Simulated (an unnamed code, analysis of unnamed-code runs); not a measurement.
# The self-interstitial Na_i (6-fold void) in Na2WO4 (Fd-3m) at charge −1

Wanted: the geometry of Na_i (6-fold void) at charge −1 in Na2WO4 (Fd-3m), and the states that it brings. We take a cell of 56 host atoms with 1 Na put in.

Program: the unnamed code. Level of theory: plane-wave PAW DFT, PBEsol; relaxation and single points of a defect supercell at fixed charge in a uniform background. Results are calculated unless marked as measured.

### Step 1. The structure

The cell holds 57 atoms: 17 Na, 8 W and 32 O. Cell: a = 9.109 Å, b = 9.109 Å, c = 9.109 Å, α = 90.0°, β = 90.0°, γ = 90.0°. It derives from Na2WO4 (space group Fd-3m). Nearest the centre at fractional (0.625, 0.398, 0.352): Na57 at 0.00 Å, O31 at 1.99 Å, O52 at 1.99 Å, W19 at 1.99 Å, W24 at 1.99 Å, O39 at 2.20 Å, O53 at 2.20 Å, O47 at 2.39 Å. The cell carries charge −1.

The host's dielectric constants go in as inputs: 2.87 for the electrons alone, 6.09 with the ions, from a response run on this crystal (DFPT, PBEsol) at that run's own cell.

The cell's shortest repeat is 9.1 Å.

### Step 2. Geometry, PBEsol

Each atom starts 0.05 Å or so off its site in a random direction: a symmetric start keeps its symmetry, and would miss off-centre moves and Jahn–Teller distortions. Forces are taken at the zone centre alone. The cell holds 1 electron more than the neutral one, with a uniform background that keeps it neutral on the whole.

File qm1.relax_smeared/input.yaml:

```yaml
crystal:
  lattice:
    - [9.1091061, 0.0, 0.0]
    - [0.0, 9.1091061, 0.0]
    - [0.0, 0.0, 9.1091061]
  atoms:
    - { symbol: Na, position: [0.125, 0.375, 0.375] }
    - { symbol: Na, position: [0.125, 0.875, 0.875] }
    - { symbol: Na, position: [0.625, 0.375, 0.875] }
    - { symbol: Na, position: [0.625, 0.875, 0.375] }
    - { symbol: Na, position: [0.375, 0.125, 0.375] }
    - { symbol: Na, position: [0.375, 0.625, 0.875] }
    - { symbol: Na, position: [0.875, 0.125, 0.875] }
    - { symbol: Na, position: [0.875, 0.625, 0.375] }
    - { symbol: Na, position: [0.375, 0.375, 0.125] }
    - { symbol: Na, position: [0.375, 0.875, 0.625] }
    - { symbol: Na, position: [0.875, 0.375, 0.625] }
    - { symbol: Na, position: [0.875, 0.875, 0.125] }
    - { symbol: Na, position: [0.125, 0.125, 0.125] }
    - { symbol: Na, position: [0.125, 0.625, 0.625] }
    - { symbol: Na, position: [0.625, 0.125, 0.625] }
    - { symbol: Na, position: [0.625, 0.625, 0.125] }
    - { symbol: W, position: [0.25, 0.25, 0.75] }
    - { symbol: W, position: [0.25, 0.75, 0.25] }
    - { symbol: W, position: [0.75, 0.25, 0.25] }
    - { symbol: W, position: [0.75, 0.75, 0.75] }
    - { symbol: W, position: [0.0, 0.0, 0.5] }
    - { symbol: W, position: [0.0, 0.5, 0.0] }
    - { symbol: W, position: [0.5, 0.0, 0.0] }
    - { symbol: W, position: [0.5, 0.5, 0.5] }
    - { symbol: O, position: [0.36328797, 0.13671203, 0.63671203] }
    - { symbol: O, position: [0.36328797, 0.63671203, 0.13671203] }
    - { symbol: O, position: [0.86328797, 0.13671203, 0.13671203] }
    - { symbol: O, position: [0.86328797, 0.63671203, 0.63671203] }
    - { symbol: O, position: [0.13671203, 0.36328797, 0.63671203] }
    - { symbol: O, position: [0.13671203, 0.86328797, 0.13671203] }
    - { symbol: O, position: [0.63671203, 0.36328797, 0.13671203] }
    - { symbol: O, position: [0.63671203, 0.86328797, 0.63671203] }
    - { symbol: O, position: [0.13671203, 0.13671203, 0.86328797] }
    - { symbol: O, position: [0.13671203, 0.63671203, 0.36328797] }
    - { symbol: O, position: [0.63671203, 0.13671203, 0.36328797] }
    - { symbol: O, position: [0.63671203, 0.63671203, 0.86328797] }
    - { symbol: O, position: [0.36328797, 0.36328797, 0.86328797] }
    - { symbol: O, position: [0.36328797, 0.86328797, 0.36328797] }
    - { symbol: O, position: [0.86328797, 0.36328797, 0.36328797] }
    - { symbol: O, position: [0.86328797, 0.86328797, 0.86328797] }
    - { symbol: O, position: [0.38671203, 0.11328797, 0.11328797] }
    - { symbol: O, position: [0.38671203, 0.61328797, 0.61328797] }
    - { symbol: O, position: [0.88671203, 0.11328797, 0.61328797] }
    - { symbol: O, position: [0.88671203, 0.61328797, 0.11328797] }
    - { symbol: O, position: [0.11328797, 0.38671203, 0.11328797] }
    - { symbol: O, position: [0.11328797, 0.88671203, 0.61328797] }
    - { symbol: O, position: [0.61328797, 0.38671203, 0.61328797] }
    - { symbol: O, position: [0.61328797, 0.88671203, 0.11328797] }
    - { symbol: O, position: [0.11328797, 0.11328797, 0.38671203] }
    - { symbol: O, position: [0.11328797, 0.61328797, 0.88671203] }
    - { symbol: O, position: [0.61328797, 0.11328797, 0.88671203] }
    - { symbol: O, position: [0.61328797, 0.61328797, 0.38671203] }
    - { symbol: O, position: [0.38671203, 0.38671203, 0.38671203] }
    - { symbol: O, position: [0.38671203, 0.88671203, 0.88671203] }
    - { symbol: O, position: [0.88671203, 0.38671203, 0.88671203] }
    - { symbol: O, position: [0.88671203, 0.88671203, 0.38671203] }
  supercell: [1, 1, 1]
  defects:
    - { interstitial: { symbol: Na, position: [0.625, 0.398085, 0.351915] } }
total_charge: -1
basis:
  ecutwfc: 420
  xc_grid: 2
hamiltonian:
  xc: pbesol
kpoints:
  mp_grid: { grid: [1, 1, 1] }
scf:
  occupations: { method: fermi_dirac, width: 0.01 }
  max_iter: 60
output:
  forces: true
  charged_corrections: { epsilon: 2.87, static_epsilon: 6.09 }
relax:
  f_tol: 0.01
  max_steps: 80
  random_displacement: { amplitude: 0.05, seed: 3670 }
checkpoint:
  write: "../qm1.relax_smeared.run"
  compress: false
  write_wavefunctions: true
  write_every: 100000
```

The run is started by

```sh
$ dft run input.yaml --threads 4 --pin off --max-ram 7536MiB --backend cpu --events-out ev --progress --plain --runs-dir out
```

Numbers of over 12 decimals in the logs are rounded to 6 here.

The program printed:

```text
[... repeated set-up lines and file paths are left out, and long positions are rounded to six places ...]
Engine: dft, aarch64-unknown-linux-gnu
Pseudopotentials: kind: paw
Pseudopotential: Na, paw, valence charge 9, recommended cutoff 420 eV (normal), Na.paw
Pseudopotential: W, paw, valence charge 14, recommended cutoff 420 eV (normal), W.paw
Pseudopotential: O, paw, valence charge 6, recommended cutoff 420 eV (normal), O.paw
Functional definition: PBEsol
  exchange = pbesol_x
  correlation = pbesol_c
Crystal: 57 atoms, lattice volume = 755.835 Å³
Basis set: ecut = 420 eV, 14771 PW (Γ), exchange–correlation on 128×128×128 points (8 copies of the dense FFT grid, shifted against one another)
Bands: 286, of which v1, the nominal top of the filled ones, is band 229 counted from 1 (228 counted from 0)
Symmetry: 1 space group operations
k-points: 1
Non-local potential: Na, projectors of the file, l = 0: 3, l = 1: 2, l = 2: 1
Non-local potential: W, projectors of the file, l = 0: 3, l = 1: 2, l = 2: 2, l = 3: 1
Non-local potential: O, projectors of the file, l = 0: 2, l = 1: 2, l = 2: 1
PAW form: soft (Blöchl's): semilocal exchange-correlation on the pseudo side does not see the compensation charge
PAW frozen core: Na, regenerated for the run's functional, and the local potential with it (the file was generated under x = pbe(κ = 0.804, μ = 0.219515), c = pbe(β = 0.066725))
PAW frozen core: W, regenerated for the run's functional, and the local potential with it (the file was generated under x = pbe(κ = 0.804, μ = 0.219515), c = pbe(β = 0.066725))
PAW frozen core: O, regenerated for the run's functional, and the local potential with it (the file was generated under x = pbe(κ = 0.804, μ = 0.219515), c = pbe(β = 0.066725))
PAW one-centre angular grid: Na, 110 points (default); XC on 64 Gauss nodes
PAW one-centre angular grid: W, 590 points (default); XC on 64 Gauss nodes
PAW one-centre angular grid: O, 110 points (default); XC on 64 Gauss nodes
Initial density: superposition of atomic densities (neutral atoms scaled as one to the charged cell's electrons: chi_scale 0, normalization atom), corrected by the library's trained network
Initial wavefunctions: pseudopotential atomic-orbital guess
Functional: x = pbesol(κ = 0.804, μ = 0.123457), c = pbesol(β = 0.046)
SCF iter   1: F=—  HF=-125111.234270 eV  |F-HF|=—  |Δ(HF+E_count)|=         —  Δρ=2.61e-2  dr2=8.27e0  ethr=1.77e-3  ⟨swp⟩=6.0  Hψ=956  notcnv=0  defer=38
preconditioner: auto → LDOS  [insulator: Δε(μ)=0.030 eV  Ē_g=16.228 eV  σ=0.010 eV  W_gap=0.63  n_scr=202 (ndim 8)  ℏωp=25.4 eV  f_vac=0.049  D(μ)=60.71/eV (n_scr^D=738)  ε∞_Penn≈3.5  β→1.0]
SCF iter   2: F=—  HF=-125111.113197 eV  |F-HF|=—  |Δ(HF+E_count)|=   1.21e-1  Δρ=2.71e-2  dr2=7.29e0  ethr=1.77e-3  ⟨swp⟩=2.0  Hψ=521  notcnv=0  defer=45
SCF iter   3: F=—  HF=-125110.550835 eV  |F-HF|=—  |Δ(HF+E_count)|=   5.62e-1  Δρ=7.28e-3  dr2=4.21e-1  ethr=1.59e-3  ⟨swp⟩=2.0  Hψ=344  notcnv=0  defer=45
SCF iter   4: F=—  HF=-125110.486293 eV  |F-HF|=—  |Δ(HF+E_count)|=   6.45e-2  Δρ=3.17e-3  dr2=1.20e-1  ethr=9.20e-5  ⟨swp⟩=3.0  Hψ=488  notcnv=0  defer=45
SCF iter   5: F=—  HF=-125110.480586 eV  |F-HF|=—  |Δ(HF+E_count)|=   5.71e-3  Δρ=2.32e-3  dr2=6.28e-2  ethr=2.62e-5  ⟨swp⟩=3.0  Hψ=361  notcnv=0  defer=45
SCF iter   6: F=—  HF=-125110.475361 eV  |F-HF|=—  |Δ(HF+E_count)|=   5.23e-3  Δρ=1.87e-3  dr2=3.09e-2  ethr=1.37e-5  ⟨swp⟩=2.0  Hψ=447  notcnv=0  defer=45
SCF iter   7: F=—  HF=-125110.473418 eV  |F-HF|=—  |Δ(HF+E_count)|=   1.94e-3  Δρ=1.19e-3  dr2=1.01e-2  ethr=6.74e-6  ⟨swp⟩=2.0  Hψ=481  notcnv=0  defer=45
SCF iter   8: F=—  HF=-125110.472202 eV  |F-HF|=—  |Δ(HF+E_count)|=   1.22e-3  Δρ=6.73e-4  dr2=4.78e-3  ethr=2.20e-6  ⟨swp⟩=2.0  Hψ=350  notcnv=0  defer=45
SCF iter   9: F=—  HF=-125110.471765 eV  |F-HF|=—  |Δ(HF+E_count)|=   4.37e-4  Δρ=5.33e-4  dr2=2.89e-3  ethr=1.04e-6  ⟨swp⟩=2.0  Hψ=338  notcnv=0  defer=45
SCF iter  10: F=—  HF=-125110.471603 eV  |F-HF|=—  |Δ(HF+E_count)|=   1.62e-4  Δρ=2.90e-4  dr2=1.01e-3  ethr=6.31e-7  ⟨swp⟩=2.0  Hψ=333  notcnv=0  defer=45
SCF iter  11: F=—  HF=-125110.479468 eV  |F-HF|=—  |Δ(HF+E_count)|=   7.87e-3  Δρ=3.40e-4  dr2=1.41e-3  ethr=2.21e-7  ⟨swp⟩=2.0  Hψ=380  notcnv=0  defer=45
SCF iter  12: F=—  HF=-125110.479406 eV  |F-HF|=—  |Δ(HF+E_count)|=   6.24e-5  Δρ=8.33e-5  dr2=5.71e-5  ethr=2.21e-7  ⟨swp⟩=2.0  Hψ=242  notcnv=0  defer=45
SCF iter  13: F=—  HF=-125110.479399 eV  |F-HF|=—  |Δ(HF+E_count)|=   7.26e-6  Δρ=4.54e-5  dr2=1.84e-5  ethr=1.25e-8  ⟨swp⟩=2.0  Hψ=340  notcnv=0  defer=45
SCF iter  14: F=—  HF=-125110.479398 eV  |F-HF|=—  |Δ(HF+E_count)|=   1.30e-6  Δρ=3.19e-5  dr2=8.98e-6  ethr=4.02e-9  ⟨swp⟩=2.0  Hψ=340  notcnv=0  defer=45
SCF iter  15: F=-125110.479395 eV  HF=-125110.479396 eV  |F-HF|=9.45e-7  |Δ(HF+E_count)|=   1.58e-6  Δρ=1.21e-5  dr2=1.27e-6  ethr=5.46e-10  ⟨swp⟩=3.0  Hψ=880  notcnv=0
SCF 1 converged in 15 iterations: F = -125110.479395 eV  dr2 = 1.27e-6
  greatest PAW one-centre occupation: 1.021 electrons in one spin orbital (limit 2), on the Na atom at site 56 (counted from 0), in its partial waves of l = 1
relax step   1: F+E_penalty+E_count = -125110.47939502 eV  Δ(F+E_penalty+E_count) = +0.000e0 eV  max|allowed force component| = 1.113e1 eV/Å  Δτ_max = 0.0000 Å  (15 SCF iters, dr2 threshold 2.50e-6 eV, accepted)
[... the SCF cycles and remarks between the steps are left out from here to the last step ...]
relax step   2: F+E_penalty+E_count = -125114.23311126 eV  Δ(F+E_penalty+E_count) = -3.754e0 eV  max|allowed force component| = 2.979e0 eV/Å  Δτ_max = 0.1947 Å  (11 SCF iters, dr2 threshold 1.00e-4 eV, accepted)
relax step   3: F+E_penalty+E_count = -125115.78016068 eV  Δ(F+E_penalty+E_count) = -1.547e0 eV  max|allowed force component| = 7.541e-1 eV/Å  Δτ_max = 0.1949 Å  (8 SCF iters, dr2 threshold 1.00e-4 eV, accepted)
relax step   4: F+E_penalty+E_count = -125116.19112184 eV  Δ(F+E_penalty+E_count) = -4.110e-1 eV  max|allowed force component| = 4.241e-1 eV/Å  Δτ_max = 0.1640 Å  (10 SCF iters, dr2 threshold 3.64e-5 eV, accepted)
relax step   5: F+E_penalty+E_count = -125116.40548962 eV  Δ(F+E_penalty+E_count) = -2.144e-1 eV  max|allowed force component| = 2.336e-1 eV/Å  Δτ_max = 0.1274 Å  (9 SCF iters, dr2 threshold 1.15e-5 eV, accepted)
relax step   6: F+E_penalty+E_count = -125116.42450611 eV  Δ(F+E_penalty+E_count) = -1.902e-2 eV  max|allowed force component| = 1.322e-1 eV/Å  Δτ_max = 0.0225 Å  (8 SCF iters, dr2 threshold 1.66e-5 eV, accepted)
[...]
relax step  16: F+E_penalty+E_count = -125116.66339009 eV  Δ(F+E_penalty+E_count) = -8.116e-2 eV  max|allowed force component| = 1.662e-1 eV/Å  Δτ_max = 0.1951 Å  (7 SCF iters, dr2 threshold 8.09e-5 eV, accepted)
relax step  17: F+E_penalty+E_count = -125116.74963607 eV  Δ(F+E_penalty+E_count) = -8.625e-2 eV  max|allowed force component| = 1.276e-1 eV/Å  Δτ_max = 0.1931 Å  (8 SCF iters, dr2 threshold 9.26e-6 eV, accepted)
relax step  18: F+E_penalty+E_count = -125116.83935732 eV  Δ(F+E_penalty+E_count) = -8.972e-2 eV  max|allowed force component| = 2.532e-1 eV/Å  Δτ_max = 0.1955 Å  (9 SCF iters, dr2 threshold 5.45e-6 eV, accepted)
relax step  19: F+E_penalty+E_count = -125116.89392913 eV  Δ(F+E_penalty+E_count) = -5.457e-2 eV  max|allowed force component| = 3.654e-1 eV/Å  Δτ_max = 0.1950 Å  (7 SCF iters, dr2 threshold 3.78e-5 eV, accepted)
relax step  20: F+E_penalty+E_count = -125116.98162794 eV  Δ(F+E_penalty+E_count) = -8.770e-2 eV  max|allowed force component| = 1.908e-1 eV/Å  Δτ_max = 0.2000 Å  (7 SCF iters, dr2 threshold 1.00e-4 eV, accepted)
relax step  21: F+E_penalty+E_count = -125116.99656622 eV  Δ(F+E_penalty+E_count) = -1.494e-2 eV  max|allowed force component| = 3.035e-1 eV/Å  Δτ_max = 0.1990 Å  (8 SCF iters, dr2 threshold 9.93e-6 eV, accepted)
relax step  22: F+E_penalty+E_count = -125117.03192983 eV  Δ(F+E_penalty+E_count) = -3.536e-2 eV  max|allowed force component| = 1.334e-1 eV/Å  Δτ_max = 0.0935 Å  (6 SCF iters, dr2 threshold 2.51e-5 eV, accepted)
relax step  23: F+E_penalty+E_count = -125117.03926075 eV  Δ(F+E_penalty+E_count) = -7.331e-3 eV  max|allowed force component| = 3.585e-2 eV/Å  Δτ_max = 0.0397 Å  (7 SCF iters, dr2 threshold 3.44e-6 eV, accepted)
relax step  24: F+E_penalty+E_count = -125117.04055743 eV  Δ(F+E_penalty+E_count) = -1.297e-3 eV  max|allowed force component| = 2.180e-2 eV/Å  Δτ_max = 0.0557 Å  (8 SCF iters, accepted)
relax step  25: F+E_penalty+E_count = -125117.04101101 eV  Δ(F+E_penalty+E_count) = -4.536e-4 eV  max|allowed force component| = 2.138e-2 eV/Å  Δτ_max = 0.0086 Å  (8 SCF iters, accepted)
relax step  26: F+E_penalty+E_count = -125117.04123224 eV  Δ(F+E_penalty+E_count) = -2.212e-4 eV  max|allowed force component| = 1.176e-2 eV/Å  Δτ_max = 0.0095 Å  (8 SCF iters, dr2 threshold 1.69e-7 eV, accepted)
SCF iter   1: F=—  HF=-125117.041404 eV  |F-HF|=—  |Δ(HF+E_count)|=         —  Δρ=2.71e-4  dr2=3.66e-4  ethr=9.71e-7  ⟨swp⟩=4.0  Hψ=585  notcnv=0  defer=47
SCF iter   2: F=—  HF=-125117.041347 eV  |F-HF|=—  |Δ(HF+E_count)|=   5.75e-5  Δρ=1.49e-4  dr2=9.39e-5  ethr=7.98e-8  ⟨swp⟩=2.0  Hψ=331  notcnv=0  defer=47
SCF iter   3: F=—  HF=-125117.041279 eV  |F-HF|=—  |Δ(HF+E_count)|=   6.81e-5  Δρ=8.82e-5  dr2=5.90e-5  ethr=2.05e-8  ⟨swp⟩=2.0  Hψ=458  notcnv=0  defer=47
SCF iter   4: F=—  HF=-125117.041268 eV  |F-HF|=—  |Δ(HF+E_count)|=   1.10e-5  Δρ=1.37e-5  dr2=1.30e-6  ethr=1.29e-8  ⟨swp⟩=2.0  Hψ=363  notcnv=0  defer=47
SCF iter   5: F=—  HF=-125117.041268 eV  |F-HF|=—  |Δ(HF+E_count)|=   4.58e-7  Δρ=7.32e-6  dr2=3.24e-7  ethr=2.85e-10  ⟨swp⟩=2.0  Hψ=419  notcnv=0  defer=47
SCF iter   6: F=—  HF=-125117.041268 eV  |F-HF|=—  |Δ(HF+E_count)|=   6.30e-8  Δρ=4.13e-6  dr2=1.40e-7  ethr=2.18e-11  ⟨swp⟩=4.0  Hψ=861  notcnv=0
SCF iter   7: F=-125117.041268 eV  HF=-125117.041268 eV  |F-HF|=1.48e-9  |Δ(HF+E_count)|=   7.89e-9  Δρ=8.44e-7  dr2=5.92e-9  ethr=2.18e-11  ⟨swp⟩=4.0  Hψ=730  notcnv=0
SCF 27 converged in 7 iterations: F = -125117.041268 eV  dr2 = 5.92e-9
relax step  27: F+E_penalty+E_count = -125117.04126813 eV  Δ(F+E_penalty+E_count) = -3.588e-5 eV  max|allowed force component| = 6.788e-3 eV/Å  Δτ_max = 0.0048 Å  (7 SCF iters, accepted)
NSCF: frozen V_eff on 1 k-points
the band table was solved once a step of the walk had ended and its energy, with any forces and stress, was formed, with the checks that follow a solve (1039 applications of the Hamiltonian). They found nothing against the state; [...]
SCF converged after 7 iterations
Free energy (F): -125117.041268 eV
Harris-Foulkes:  -125117.041268 eV  (|F-HF|=1.48e-9)
Internal energy: -125117.041267 eV  (E = F + TS)
E sigma→0 (E₀):  -125117.041268 eV
Entropy (-TS):   -0.000001 eV (-0.000 meV/atom)
Fermi energy:    9.352542 eV
--- Per-component energies (eV) ---
  E_band       = -5889.961044
  E_kinetic    = 11238.593523
  E_local      = -41062.402288  (includes V_loc(G=0)·N_el)
  E_nonlocal   = 3541.037028
  E_hartree    = 14469.470220
  E_xc         = -5102.901376
  E_vxc        = -5738.513633  (∫ρ·V_xc dr)
  E_paw        = -76664.314108  (= ΣΔE_a)
  E_vpaw       = -2807.693035  (= ΣTr[D̂ρ^β])
  E_aug_tail   = 0.077293  (compensation charges beyond the density's cutoff)
  E_ewald      = -31540.434903
  E_core_change = 3.833345  (= ΣΔE_core)
  E_smearing   = -0.000001  (= −TS)
  E_closure    = -0.000000  (closes the sum)
  E_deformation_potential = -14.543803  (in the stress; not in F)
  Σ components = -125117.041268   (vs F -125117.041268, Δ=0.00e0)
--- Forces (eV/Å), atoms counted from 1 ---
  atom   1  Na    -0.00119409     0.00126716    -0.00139700
  atom   2  Na    -0.00083032    -0.00008994     0.00068130
  [... 13 atoms left out ...]
  atom  16  Na     0.00033087    -0.00049357    -0.00106492
  [... 2 atoms left out ...]
  atom  19  W      0.00092401    -0.00068870     0.00007120
  [... 4 atoms left out ...]
  atom  24  W      0.00459557    -0.00324213     0.00162539
  [... 6 atoms left out ...]
  atom  31  O     -0.00020880     0.00022927    -0.00101175
  [... 3 atoms left out ...]
  atom  35  O      0.00045038     0.00018916     0.00088583
  [... 3 atoms left out ...]
  atom  39  O      0.00082419    -0.00069083     0.00209834
  [... 7 atoms left out ...]
  atom  47  O     -0.00361524     0.00278615    -0.00114975
  [... 4 atoms left out ...]
  atom  52  O      0.00055619     0.00155768    -0.00274271
  atom  53  O      0.00049385     0.00081502    -0.00204055
  [... 3 atoms left out ...]
  atom  57  Na    -0.00004872    -0.00006603    -0.00028622
  max |Σ_I F_I| component: 2.60e-5 eV/Å
--- Charged-cell corrections in eV (Makov–Payne, q = -1.000 e, ε = 6.090) ---
  F (periodic)     = -125117.041268  (uncorrected; the corrections below are reported, never added to it)
  E_corr1          = +0.368242  (monopole, q²α_M/2εL)
  F Makov-Payne    = -125116.673026  (F + E_corr1; no measured alignment; for a localised charge, not one spread in a band: unchecked)
  no potential alignment in this run, which stands beside a crystal: run the host's input off dft write-host-input, and read the two finished runs by dft place-levels (neither reads a slab, a wire or a sheet, whose cell leaves a vacuum)
--- Band table (eV) ---
  k-point 0: bands = ["-68.2803", "-68.2788", "-68.2727", "-68.2723", [... 278 left out ...] "14.5167", "14.5277", "14.5739", "14.7110"]
--- Relaxed structure (27 steps of the walk, 26 accepted, 0 SCFs on fresh bases) ---
  F+E_penalty+E_count = -125117.04126813 eV   max|allowed force component| = 6.788e-3 eV/Å
  atoms:
    - { symbol: Na, position: [0.114630, 0.377166, 0.380158] }
    - { symbol: Na, position: [0.121279, 0.871887, 0.874098] }
    [... 13 atoms left out ...]
    - { symbol: Na, position: [0.628366, 0.625033, 0.108393] }
    [... 2 atoms left out ...]
    - { symbol: W, position: [0.744306, 0.216766, 0.244892] }
    [... 4 atoms left out ...]
    - { symbol: W, position: [0.464627, 0.495460, 0.502790] }
    [... 6 atoms left out ...]
    - { symbol: O, position: [0.645319, 0.360842, 0.153789] }
    [... 3 atoms left out ...]
    - { symbol: O, position: [0.618656, 0.114891, 0.354457] }
    [... 3 atoms left out ...]
    - { symbol: O, position: [0.866234, 0.308075, 0.368904] }
    [... 7 atoms left out ...]
    - { symbol: O, position: [0.610161, 0.397526, 0.592992] }
    [... 4 atoms left out ...]
    - { symbol: O, position: [0.555732, 0.617418, 0.378499] }
    - { symbol: O, position: [0.363222, 0.369024, 0.393661] }
    [... 3 atoms left out ...]
    - { symbol: Na, position: [0.771801, 0.523636, 0.377180] }
```

It took 2.2 min on 4 threads of Arm Neoverse V1, shared host; peak memory 0.99 GiB.

[end of part 1 of 2]

[Logs are printed without paths, hosts, clocks, repeated set-up lines and the standing remarks that a program may print on its own settings, such as how far it seeks lower states.]

[Hosts, paths, dates, database ids (printed as entryN), source tags and the programs' standing remarks are cut or masked in the printed files.]

[A defect's name tells the site on which it was built; relaxed atoms can leave that site.]

[For some hosts the program warned that the k-mesh of the response run may be too coarse for force constants and the static dielectric constant; such warnings are not shown here.]
